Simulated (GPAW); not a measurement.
# N K edge of the forms of HfBrN

Can the N K edge tell the forms of HfBrN apart?

Each spectrum comes from a core-hole supercell calculation (GPAW, LDA, full core hole (charged cell), supercells with 5.4 to 7.2 Å between holes, Gaussian full width 0.9 eV up to 4 eV, rising linearly to 3.5 eV at 25 eV, without spin-orbit coupling). Logs are left out.

### 1. The absorbers

| crystal | absorber's surroundings | own zero (eV) | rising edge (eV) | first and strongest maxima up to 24 eV above its own zero, eV (height) |
| --- | --- | --- | --- | --- |
| HfBrN (Pmmn) | 2 Hf at 2.12 Å and 2 Hf at 2.16 Å (4-fold, site symmetry mm2) | 393.4 | 393.8 | 1.1 eV (2.13), 4.6 eV (2.03), 7.7 eV (1.65) and 12.5 eV (0.92) |
| HfBrN (R-3m) | 3 Hf at 2.12 Å and 1 Hf at 2.14 Å (distorted tetrahedral, site symmetry 3m) | 393.2 | 394.0 | 1.8 eV (1.34), 4.4 eV (3.01), 13.2 eV (1.20) and 21.6 eV (0.71) |

Volume per atom: 21.12 Å³ (Pmmn) and 18.88 Å³ (R-3m).

The rising edge is the photon energy at which the scaled intensity first reaches 0.6 (total-energy differences plus the lowest empty eigenvalue of the charged cell, less 7.8 eV, the free-atom term for the hole's spin); it carries a common error. In the free atom LDA prices this hole about 4 eV below PBE, which is itself good to a few eV.

### 2. The spectra

Energy from 393.2 eV, the lowest zero; each curve has a mean of 1 over its first 20 eV:

| E (eV) | HfBrN Pmmn | HfBrN R-3m |
| --- | --- | --- |
| -2.00 | 0.00 | 0.00 |
| -1.25 | 0.00 | 0.00 |
| -0.50 | 0.00 | 0.03 |
| 0.25 | 0.21 | 0.37 |
| 1.00 | 1.81 | 0.74 |
| 1.75 | 1.50 | 1.33 |
| 2.50 | 0.97 | 1.02 |
| 3.25 | 0.73 | 1.00 |
| 4.00 | 1.03 | 2.42 |
| 4.75 | 2.03 | 2.44 |
| 5.50 | 1.38 | 1.43 |
| 6.25 | 1.24 | 1.18 |
| 7.00 | 1.20 | 0.90 |
| 7.75 | 1.63 | 0.88 |
| 8.50 | 1.37 | 0.74 |
| 9.25 | 1.04 | 0.84 |
| 10.00 | 0.91 | 0.90 |
| 10.75 | 0.80 | 0.89 |
| 11.50 | 0.81 | 0.96 |
| 12.25 | 0.90 | 1.08 |
| 13.00 | 0.90 | 1.19 |
| 13.75 | 0.83 | 1.14 |
| 14.50 | 0.76 | 0.97 |
| 15.25 | 0.68 | 0.81 |
| 16.00 | 0.61 | 0.69 |
| 16.75 | 0.61 | 0.59 |
| 17.50 | 0.66 | 0.53 |
| 18.25 | 0.68 | 0.53 |
| 19.00 | 0.66 | 0.56 |
| 19.75 | 0.62 | 0.61 |
| 20.50 | 0.59 | 0.66 |
| 21.25 | 0.57 | 0.70 |
| 22.00 | 0.55 | 0.70 |
| 22.75 | 0.54 | 0.66 |
| 23.50 | 0.52 | 0.61 |
| 24.25 | 0.50 | 0.56 |
| 25.00 | 0.51 | 0.54 |
| 25.75 | 0.53 | 0.54 |
| 26.50 | 0.57 | 0.53 |
| 27.25 | 0.60 | 0.52 |
| 28.00 | 0.61 | 0.50 |
| 28.75 | 0.60 | 0.48 |
| 29.50 | 0.59 | 0.48 |
| 30.25 | 0.59 | 0.48 |
| 31.00 | 0.59 | 0.50 |
| 31.75 | 0.61 | 0.53 |

### 3. Reading

After the best relative shift (up to 4 eV allowed) the shapes differ by 36 % r.m.s. (of the curve's own r.m.s. level). Between 0 and 20 eV on the axis shown, they part most near 4.2 eV, where HfBrN (R-3m) is higher by 1.5. The rising edges span 0.3 eV, lowest for HfBrN (Pmmn). The computed edges of the forms differ. How much of a difference is left by the finite cells wasn't tested for these crystals. A K edge sees empty p states; the first features are N p mixed into the empty d states of the Hf neighbours, and the broad ones above probably into the cations' higher empty bands.

 Lifetime broadening is put in by hand, and intensities beyond about 20 eV depend on it. Meshes are coarse enough for small ripples in HfBrN (Pmmn) and HfBrN (R-3m). Some cells keep the holes under 6.5 Å apart, so shapes are probably not fully converged. The structures are entries of the Crystallography Open Database and the Materials Project (computed), used as given.

Wall times in the study that this comes from, which may hold more runs than are used here (GPAW, LDA, HfBrN, cutoff 500 eV), on shared hosts:

| run | atoms | k-mesh | spectrum's k-mesh | empty bands | core hole | hardware | wall time |
| --- | --- | --- | --- | --- | --- | --- | --- |
| SCF | 6 | 8×8×8 | – | – | – | 4 MPI ranks of Arm Neoverse V1 | 10 min |
| SCF | 24 | 2×2×2 | – | – | – | 4 MPI ranks of Arm Neoverse V1 | 2.5 min |
| core-level spectrum | 24 | 2×2×2 | 3×3×3 | 311 | FCH | 4 MPI ranks of Arm Neoverse V1 | 15 min |
| SCF | 6 | 7×6×3 | – | – | – | 4 MPI ranks of Intel Xeon 6975P-C (Granite Rapids) | 12 s |
| SCF | 12 | 3×3×3 | – | – | – | 4 MPI ranks of Intel Xeon 6975P-C (Granite Rapids) | 30 s |
| core-level spectrum | 12 | 3×3×3 | 4×4×4 | 173 | FCH | 4 MPI ranks of Intel Xeon 6975P-C (Granite Rapids) | 2.4 min |

[Hosts, paths, dates, database ids (printed as entryN), source tags and the programs' standing remarks are cut or masked in the printed files.]
